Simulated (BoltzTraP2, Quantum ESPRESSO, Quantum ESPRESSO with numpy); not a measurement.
**InP: deformation potentials from strained cells**

Aim: how do the band edges of InP move and split under small strains?

Main program and level: Quantum ESPRESSO 7.5; DFT LDA, scalar-relativistic, plane waves, GBRV ultrasoft pseudopotentials.

This is a report of a sequence of runs, with most program output left out.

The database entry behind the starting cell differs from later determinations by our own check (0.1 to 0.3 % short, probably kX units), so it need not match the best structure at ambient conditions.

### 1. Set-up

It takes space group F-43m (No. 216, cubic). Conventional cell: a = 5.861 Å, b = 5.861 Å, c = 5.861 Å, α = 90.00°, β = 90.00°, γ = 90.00°. Nearest to In lie 4 P at 2.54 Å. Nearest to P lie 4 In at 2.54 Å. Farther neighbours are not listed.

### 2. Ground state

The self-consistent density of the unstrained cell, on which its band runs build.

The input, scf.in:

```
&control
   calculation = 'scf'
   prefix = 'x'
   outdir = './tmp'
   pseudo_dir = './pseudo'
   tprnfor = .true.
   tstress = .true.
/
&system
   ibrav = 0
   nat = 2
   ntyp = 2
   ecutwfc = 40.0
   ecutrho = 240.0
   occupations = 'fixed'
   nbnd = 11
/
&electrons
   conv_thr = 1.0d-12
   mixing_beta = 0.7
   electron_maxstep = 100
/
ATOMIC_SPECIES
 In    114.8180  In.upf
 P      30.9738  P.upf
CELL_PARAMETERS angstrom
     0.000000000    2.930500000    2.930500000
     2.930500000    0.000000000    2.930500000
     2.930500000    2.930500000    0.000000000
ATOMIC_POSITIONS crystal
 In     0.000000000   0.000000000   0.000000000
 P      0.250000000   0.250000000   0.250000000
K_POINTS automatic
 10 10 10 0 0 0
```

Command:

```sh
$ OMP_NUM_THREADS=1 mpirun -n 4 pw.x -nk 4 -in scf.in > scf.out
```

The job ended after 4.8 s (4 MPI ranks of Arm Neoverse V2, shared host; peak memory 0.08 GiB; 19 s of CPU time).

This step gave:

```
free energy                  : -2023.2133 eV
energy per atom              : -1011.6066 eV
volume per atom              : 25.17 Å³
pressure                     : -1.86 GPa
gap on the ground-state mesh : 0.4574 eV
```

At this level the gap is 0.46 eV on the k-mesh of the self-consistent run, which can miss the band edges.

### 3. Effective masses

Central differences along 13 directions give the curvature at each extremum. Two step lengths are used, which the caption names.

The input, bands.in:

```
&control
  verbosity = 'high'
   calculation = 'bands'
   prefix = 'x'
   outdir = './tmp'
   pseudo_dir = './pseudo'
/
&system
  nbnd = 17
   ibrav = 0
   nat = 2
   ntyp = 2
   ecutwfc = 40.0
   ecutrho = 240.0
   occupations = 'fixed'
/
&electrons
  diago_full_acc = .true.
  diago_thr_init = 1.0d-9
   conv_thr = 1.0d-12
   mixing_beta = 0.7
   electron_maxstep = 100
/
ATOMIC_SPECIES
 In    114.8180  In.upf
 P      30.9738  P.upf
CELL_PARAMETERS angstrom
     0.000000000    2.930500000    2.930500000
     2.930500000    0.000000000    2.930500000
     2.930500000    2.930500000    0.000000000
ATOMIC_POSITIONS crystal
 In     0.000000000   0.000000000   0.000000000
 P      0.250000000   0.250000000   0.250000000
K_POINTS crystal
 159
   0.000000000  0.000000000  0.000000000 1
   0.000000000  0.003731228  0.003731228 1
   0.003731228  0.000000000  0.003731228 1
   0.003731228  0.003731228  0.000000000 1
   0.002638377  0.002638377  0.005276754 1
  -0.002638377  0.002638377  0.000000000 1
   0.002638377  0.005276754  0.002638377 1
  -0.002638377  0.000000000  0.002638377 1
      [... 151 more points cut here ...]
```

Command:

```sh
$ OMP_NUM_THREADS=1 mpirun -n 4 pw.x -nk 4 -in bands.in > bands.out
```

Run time: 12 s. Hardware: 4 MPI ranks; peak memory 0.08 GiB.

Numbers from this step:

- gap: 0.4573 eV
- least direct gap at the extrema: 0.4573 eV

Principal masses from central differences at 0.008 and 0.03 1/Å; none where several bands meet, where no mass tensor could be fitted or where the gap at the point is too small for a parabola; 0.04 and 0.08 1/Å away from Γ, where the plane-wave count jumps with k. Band extrema:

```tsv
band	point	k1	k2	k3	valleys in the zone	degeneracy	E - E_VBM (eV)	direct gap there (eV)	m1 (m_e)	m2 (m_e)	m3 (m_e)	DOS mass of one valley (m_e)	conductivity mass (m_e)	non-parabolicity (1/eV)
conduction	Γ	0	0	0	1	1	0.4573	0.4573	0.0371	0.0371	0.0371	0.0371	0.0371	2.2
conduction	L	0	0	0.5	4	1	1.293	2.292	0.135	0.135	2.03	0.333	0.196	-
valence	Γ	0	0	0	1	3	0	0.4573	-	-	-	-	-	-
```

The refined gap is 0.457 eV, within a few meV of the value on the ground-state mesh. The valence top is threefold here, which spin–orbit coupling would split.

### 4. Ground state of the strained cell: uniform, +1 %

Uniform scaling of the cell gives the volume potentials and the stiffness against it.

The cell differs from the one that the last finished run ended in (a 4.144 → 4.186 Å, b 4.144 → 4.186 Å, c 4.144 → 4.186 Å).

Edit scf.in of step 2 so:

```diff
@@ -18,3 +18,3 @@
 &electrons
-   conv_thr = 1.0d-12
+   conv_thr = 1.0d-10
    mixing_beta = 0.7
@@ -26,5 +26,5 @@
 CELL_PARAMETERS angstrom
-     0.000000000    2.930500000    2.930500000
-     2.930500000    0.000000000    2.930500000
-     2.930500000    2.930500000    0.000000000
+     0.000000000    2.959805000    2.959805000
+     2.959805000    0.000000000    2.959805000
+     2.959805000    2.959805000    0.000000000
 ATOMIC_POSITIONS crystal
@@ -33,2 +33,2 @@
 K_POINTS automatic
- 10 10 10 0 0 0
+ 8 8 8 0 0 0
```

Command:

```sh
$ OMP_NUM_THREADS=1 mpirun -n 4 pw.x -nk 4 -in scf.in > scf.out
```

Wall time 3.4 s (4 MPI ranks); peak memory 0.25 GiB.

The run ends at a pressure of -3.67 GPa.

### 5. Strained cell: uniform, +1 %

The levels at the band extrema in this cell.

The input, bands.in:

```
&control
  verbosity = 'high'
   calculation = 'bands'
   prefix = 'x'
   outdir = './tmp'
   pseudo_dir = './pseudo'
/
&system
  nbnd = 17
   ibrav = 0
   nat = 2
   ntyp = 2
   ecutwfc = 40.0
   ecutrho = 240.0
   occupations = 'fixed'
/
&electrons
  diago_full_acc = .true.
  diago_thr_init = 1.0d-9
   conv_thr = 1.0d-10
   mixing_beta = 0.7
   electron_maxstep = 100
/
ATOMIC_SPECIES
 In    114.8180  In.upf
 P      30.9738  P.upf
CELL_PARAMETERS angstrom
     0.000000000    2.959805000    2.959805000
     2.959805000    0.000000000    2.959805000
     2.959805000    2.959805000    0.000000000
ATOMIC_POSITIONS crystal
 In     0.000000000   0.000000000   0.000000000
 P      0.250000000   0.250000000   0.250000000
K_POINTS crystal
 2
   0.000000000  0.000000000  0.000000000 1
   0.000000000  0.000000000  0.000000000 1
```

Command:

```sh
$ OMP_NUM_THREADS=1 mpirun -n 4 pw.x -nk 4 -in bands.in > bands.out
```

Run time: 1.1 s. Hardware: 4 MPI ranks; peak memory 0.25 GiB; 4.2 s of CPU time.

From the highest filled level of the list; bands 1 to 9 are filled. Levels at the listed points:

```tsv
k1	k2	k3	band 7 (eV)	band 8 (eV)	band 9 (eV)	band 10 (eV)	band 11 (eV)	band 12 (eV)
0	0	0	0	0	0	0.2967	3.941	3.941
0	0	0	0	0	0	0.2967	3.941	3.941
```

### 6. Ground state of the strained cell: uniform, -1 %

The opposite sign, so that central differences cancel the even orders.

The cell differs from the one that the last finished run ended in (a 4.186 → 4.103 Å, b 4.186 → 4.103 Å, c 4.186 → 4.103 Å).

Edit scf.in of step 4 so:

```diff
@@ -26,5 +26,5 @@
 CELL_PARAMETERS angstrom
-     0.000000000    2.959805000    2.959805000
-     2.959805000    0.000000000    2.959805000
-     2.959805000    2.959805000    0.000000000
+     0.000000000    2.901195000    2.901195000
+     2.901195000    0.000000000    2.901195000
+     2.901195000    2.901195000    0.000000000
 ATOMIC_POSITIONS crystal
```

Command:

```sh
$ OMP_NUM_THREADS=1 mpirun -n 4 pw.x -nk 4 -in scf.in > scf.out
```

It took 3.3 s on 4 MPI ranks; peak memory 0.25 GiB.

The run ends at a pressure of 0.23 GPa.

### 7. Strained cell: uniform, -1 %

Edit bands.in of step 5 so:

```diff
@@ -27,5 +27,5 @@
 CELL_PARAMETERS angstrom
-     0.000000000    2.959805000    2.959805000
-     2.959805000    0.000000000    2.959805000
-     2.959805000    2.959805000    0.000000000
+     0.000000000    2.901195000    2.901195000
+     2.901195000    0.000000000    2.901195000
+     2.901195000    2.901195000    0.000000000
 ATOMIC_POSITIONS crystal
```

Command:

```sh
$ OMP_NUM_THREADS=1 mpirun -n 4 pw.x -nk 4 -in bands.in > bands.out
```

It took 1.1 s on 4 MPI ranks; peak memory 0.25 GiB; 4.2 s of CPU time.

From the highest filled level of the list; bands 1 to 9 are filled. Levels at the listed points:

```tsv
k1	k2	k3	band 7 (eV)	band 8 (eV)	band 9 (eV)	band 10 (eV)	band 11 (eV)	band 12 (eV)
0	0	0	0	0	0	0.6174	3.937	3.937
0	0	0	0	0	0	0.6174	3.937	3.937
```

### 8. Ground state of the strained cell: along z, +1 %

A stretch along z lowers the symmetry: it can split degenerate edges and shift valleys on the z axis against those on x and y.

The cell differs from the one that the last finished run ended in (a 4.103 → 4.165 Å, b 4.103 → 4.165 Å, c 4.103 → 4.144 Å, γ 60.0 → 59.7°).

Edit scf.in of step 6 so:

```diff
@@ -26,5 +26,5 @@
 CELL_PARAMETERS angstrom
-     0.000000000    2.901195000    2.901195000
-     2.901195000    0.000000000    2.901195000
-     2.901195000    2.901195000    0.000000000
+     0.000000000    2.930500000    2.959805000
+     2.930500000    0.000000000    2.959805000
+     2.930500000    2.930500000    0.000000000
 ATOMIC_POSITIONS crystal
```

Command:

```sh
$ OMP_NUM_THREADS=1 mpirun -n 4 pw.x -nk 4 -in scf.in > scf.out
```

Wall time 4.9 s (4 MPI ranks); peak memory 0.25 GiB; 19 s of CPU time.

The run ends at a pressure of -2.50 GPa.

### 9. Strained cell: along z, +1 %

Edit bands.in of step 7 so:

```diff
@@ -27,5 +27,5 @@
 CELL_PARAMETERS angstrom
-     0.000000000    2.901195000    2.901195000
-     2.901195000    0.000000000    2.901195000
-     2.901195000    2.901195000    0.000000000
+     0.000000000    2.930500000    2.959805000
+     2.930500000    0.000000000    2.959805000
+     2.930500000    2.930500000    0.000000000
 ATOMIC_POSITIONS crystal
```

Command:

```sh
$ OMP_NUM_THREADS=1 mpirun -n 4 pw.x -nk 4 -in bands.in > bands.out
```

Run time: 1.2 s. Hardware: 4 MPI ranks; peak memory 0.25 GiB.

From the highest filled level of the list; bands 1 to 9 are filled. Levels at the listed points:

```tsv
k1	k2	k3	band 7 (eV)	band 8 (eV)	band 9 (eV)	band 10 (eV)	band 11 (eV)	band 12 (eV)
0	0	0	-0.0484	0	0	0.3868	3.921	3.921
0	0	0	-0.0484	0	0	0.3868	3.921	3.921
```

### 10. Ground state of the strained cell: along z, -1 %

The cell differs from the one that the last finished run ended in (a 4.165 → 4.124 Å, b 4.165 → 4.124 Å, α 60.2 → 59.8°, β 60.2 → 59.8°, γ 59.7 → 60.3°).

Edit scf.in of step 8 so:

```diff
@@ -26,4 +26,4 @@
 CELL_PARAMETERS angstrom
-     0.000000000    2.930500000    2.959805000
-     2.930500000    0.000000000    2.959805000
+     0.000000000    2.930500000    2.901195000
+     2.930500000    0.000000000    2.901195000
      2.930500000    2.930500000    0.000000000
```

Command:

```sh
$ OMP_NUM_THREADS=1 mpirun -n 4 pw.x -nk 4 -in scf.in > scf.out
```

It took 4.8 s on 4 MPI ranks; peak memory 0.25 GiB; 19 s of CPU time.

The run ends at a pressure of -1.20 GPa.

### 11. Strained cell: along z, -1 %

Edit bands.in of step 9 so:

```diff
@@ -27,4 +27,4 @@
 CELL_PARAMETERS angstrom
-     0.000000000    2.930500000    2.959805000
-     2.930500000    0.000000000    2.959805000
+     0.000000000    2.930500000    2.901195000
+     2.930500000    0.000000000    2.901195000
      2.930500000    2.930500000    0.000000000
```

Command:

```sh
$ OMP_NUM_THREADS=1 mpirun -n 4 pw.x -nk 4 -in bands.in > bands.out
```

It took 1.1 s on 4 MPI ranks; peak memory 0.25 GiB; 4.2 s of CPU time.

From the highest filled level of the list; bands 1 to 9 are filled. Levels at the listed points:

```tsv
k1	k2	k3	band 7 (eV)	band 8 (eV)	band 9 (eV)	band 10 (eV)	band 11 (eV)	band 12 (eV)
0	0	0	-0.0481	-0.0481	0	0.4779	3.898	3.914
0	0	0	-0.0481	-0.0481	0	0.4779	3.898	3.914
```

### 12. Ground state of the strained cell: shear along [111], +1 %

A shear along [111] gives the trigonal potential and C44. The ions follow it, since the sublattices can shift against each other.

The cell differs from the one that the last finished run ended in (a 4.124 → 4.186 Å, b 4.124 → 4.186 Å, c 4.144 → 4.186 Å, α 59.8 → 58.7°, β 59.8 → 58.7°, γ 60.3 → 58.7°).

The input, relax.in:

```
&control
   calculation = 'relax'
   prefix = 'x'
   outdir = './tmp'
   pseudo_dir = './pseudo'
   tprnfor = .true.
   tstress = .true.
   forc_conv_thr = 2.0d-05
   etot_conv_thr = 1.0d-07
   nstep = 40
/
&system
   ibrav = 0
   nat = 2
   ntyp = 2
   ecutwfc = 40.0
   ecutrho = 240.0
   occupations = 'fixed'
   nbnd = 11
/
&electrons
   conv_thr = 1.0d-10
   mixing_beta = 0.7
   electron_maxstep = 100
/
&ions
/
ATOMIC_SPECIES
 In    114.8180  In.upf
 P      30.9738  P.upf
CELL_PARAMETERS angstrom
     0.058610000    2.959805000    2.959805000
     2.959805000    0.058610000    2.959805000
     2.959805000    2.959805000    0.058610000
ATOMIC_POSITIONS crystal
 In     0.000000000   0.000000000   0.000000000
 P      0.250000000   0.250000000   0.250000000
K_POINTS automatic
 8 8 8 0 0 0
```

Command:

```sh
$ OMP_NUM_THREADS=1 mpirun -n 4 pw.x -nk 4 -in relax.in > relax.out
```

It took 16 s on 4 MPI ranks; peak memory 0.25 GiB.

The relaxation ends 1.9 meV an atom lower, with a largest force of 1.8e-4 eV/Å.

### 13. Strained cell: shear along [111], +1 %

Edit bands.in of step 11 so:

```diff
@@ -27,8 +27,8 @@
 CELL_PARAMETERS angstrom
-     0.000000000    2.930500000    2.901195000
-     2.930500000    0.000000000    2.901195000
-     2.930500000    2.930500000    0.000000000
+     0.058610000    2.959805000    2.959805000
+     2.959805000    0.058610000    2.959805000
+     2.959805000    2.959805000    0.058610000
 ATOMIC_POSITIONS crystal
- In     0.000000000   0.000000000   0.000000000
- P      0.250000000   0.250000000   0.250000000
+ In     0.001569110   0.001569110   0.001569110
+ P      0.248430890   0.248430890   0.248430890
 K_POINTS crystal
```

Command:

```sh
$ OMP_NUM_THREADS=1 mpirun -n 4 pw.x -nk 4 -in bands.in > bands.out
```

The job ended after 1.2 s (4 MPI ranks; peak memory 0.25 GiB).

From the highest filled level of the list; bands 1 to 9 are filled. Levels at the listed points:

```tsv
k1	k2	k3	band 7 (eV)	band 8 (eV)	band 9 (eV)	band 10 (eV)	band 11 (eV)	band 12 (eV)
0	0	0	-0.2044	0	0	0.3705	3.691	3.987
0	0	0	-0.2044	0	0	0.3705	3.691	3.987
```

### 14. Ground state of the strained cell: shear along [111], -1 %

The cell differs from the one that the last finished run ended in (a 4.186 → 4.103 Å, b 4.186 → 4.103 Å, c 4.186 → 4.103 Å, α 58.7 → 61.3°, β 58.7 → 61.3°, γ 58.7 → 61.3°).

Edit relax.in of step 12 so:

```diff
@@ -31,5 +31,5 @@
 CELL_PARAMETERS angstrom
-     0.058610000    2.959805000    2.959805000
-     2.959805000    0.058610000    2.959805000
-     2.959805000    2.959805000    0.058610000
+    -0.058610000    2.901195000    2.901195000
+     2.901195000   -0.058610000    2.901195000
+     2.901195000    2.901195000   -0.058610000
 ATOMIC_POSITIONS crystal
```

Command:

```sh
$ OMP_NUM_THREADS=1 mpirun -n 4 pw.x -nk 4 -in relax.in > relax.out
```

It took 15 s on 4 MPI ranks; peak memory 0.25 GiB.

The relaxation ends 2.5 meV an atom lower, with a largest force of 6.7e-5 eV/Å.

### 15. Strained cell: shear along [111], -1 %

Edit bands.in of step 13 so:

```diff
@@ -27,8 +27,8 @@
 CELL_PARAMETERS angstrom
-     0.058610000    2.959805000    2.959805000
-     2.959805000    0.058610000    2.959805000
-     2.959805000    2.959805000    0.058610000
+    -0.058610000    2.901195000    2.901195000
+     2.901195000   -0.058610000    2.901195000
+     2.901195000    2.901195000   -0.058610000
 ATOMIC_POSITIONS crystal
- In     0.001569110   0.001569110   0.001569110
- P      0.248430890   0.248430890   0.248430890
+ In    -0.001733656  -0.001733656  -0.001733656
+ P      0.251733656   0.251733656   0.251733656
 K_POINTS crystal
```

Command:

```sh
$ OMP_NUM_THREADS=1 mpirun -n 4 pw.x -nk 4 -in bands.in > bands.out
```

Run time: 1.2 s. Hardware: 4 MPI ranks; peak memory 0.25 GiB; 4.4 s of CPU time.

From the highest filled level of the list; bands 1 to 9 are filled. Levels at the listed points:

```tsv
k1	k2	k3	band 7 (eV)	band 8 (eV)	band 9 (eV)	band 10 (eV)	band 11 (eV)	band 12 (eV)
0	0	0	-0.1753	-0.1753	0	0.3292	3.725	3.725
0	0	0	-0.1753	-0.1753	0	0.3292	3.725	3.725
```

### 16. Deformation potentials

Levels of different cells share no zero. Differences between bands need none; single edges are taken against the potential at the nuclei and a deep semicore band.

This step: DFT LDA, scalar-relativistic, plane waves, GBRV ultrasoft pseudopotentials (Quantum ESPRESSO with numpy post-processing).

This step gave:

| Quantity | Value |
| --- | --- |
| bulk modulus | 64.9 GPa |
| conduction volume potential | -7.992 eV, from the deepest semicore band |
| valence volume potential | -2.646 eV, from the deepest semicore band |
| C11 | 94.4 GPa |
| C12 | 49.9 GPa |
| C44 | 45 GPa |
| shear deformation potential b | -1.608 eV (Bir-Pikus, valence band at Γ) |
| shear deformation potential d | -3.654 eV (Bir-Pikus, valence band at Γ) |
| effective acoustic potentials | 7.99, 6 eV, electrons and holes, as the scattering model takes them: the volume part, with a shear part where a uniaxial potential or b and d were obtained; below cubic symmetry the r.m.s. over the strain directions that were run, each counted once |
| volume deformation potential of the gap | -5.345 eV, dE_gap/dlnV |
| pressure coefficient of the gap | 82.4 meV/GPa |

Central differences at +-0.01; hydro per unit volume strain; trig: xy = yz = xz; mean over a degenerate set; potential at the nuclei: smooth potential under a Gaussian of 0.2 Å, mean over atoms; neither reference gives absolute potentials. Deformation, by row:

```tsv
strain	band	point	kx (Å⁻¹)	ky (Å⁻¹)	kz (Å⁻¹)	dE/d(strain), from the electrostatic potential at the nuclei (eV)	the same from the deepest semicore band (eV)	lowest branch less the mean (eV)	highest branch less the mean (eV)
hydro	conduction	Γ	0	0	0	-6	-7.992	-	-
hydro	valence	Γ	0	0	0	-0.654	-2.646	0	0
zz	conduction	Γ	0	0	0	-6.001	-7.991	-	-
zz	valence	Γ	0	0	0	-0.65	-2.64	-3.216	1.608
trig	conduction	Γ	0	0	0	-0.3	-0.293	-	-
trig	valence	Γ	0	0	0	0.071	0.078	-12.66	6.329
```

One per cent more volume, by uniform scaling, moves the gap of 0.46 eV by -53 meV.

### 17. Results

```json
{
 "bulk modulus": "64.9 GPa",
 "conduction volume potential": "-7.992 eV, from the deepest semicore band",
 "valence volume potential": "-2.646 eV, from the deepest semicore band",
 "C11": "94.4 GPa",
 "C12": "49.9 GPa",
 "C44": "45 GPa",
 "shear deformation potential b": "-1.608 eV (Bir-Pikus, valence band at Γ)",
 "shear deformation potential d": "-3.654 eV (Bir-Pikus, valence band at Γ)",
 "effective acoustic potentials": "7.99, 6 eV, electrons and holes, as the scattering model takes them: the volume part, with a shear part where a uniaxial potential or b and d were obtained; below cubic symmetry the r.m.s. over the strain directions that were run, each counted once",
 "volume deformation potential of the gap": "-5.345 eV, dE_gap/dlnV",
 "pressure coefficient of the gap": "82.4 meV/GPa"
}
```

The gap changes by -5.34 eV per unit of uniform volume strain, and by 82 meV per GPa of hydrostatic pressure. Uniform shrinking of the cell opens the gap. Differences between bands need no reference. Shifts of a single edge depend on the reference, and neither one used here is absolute. Spin–orbit coupling is left out, which can shift and split bands of the heavier elements.

[Launcher and loader lines and one remark on files are left out of these logs.]

[Logs are printed without paths, hosts, clocks, repeated set-up lines and the standing remarks that a program may print on its own settings, such as how far it seeks lower states.]

[Hosts, paths, dates, database ids (printed as entryN), source tags and the programs' standing remarks are cut or masked in the printed files.]
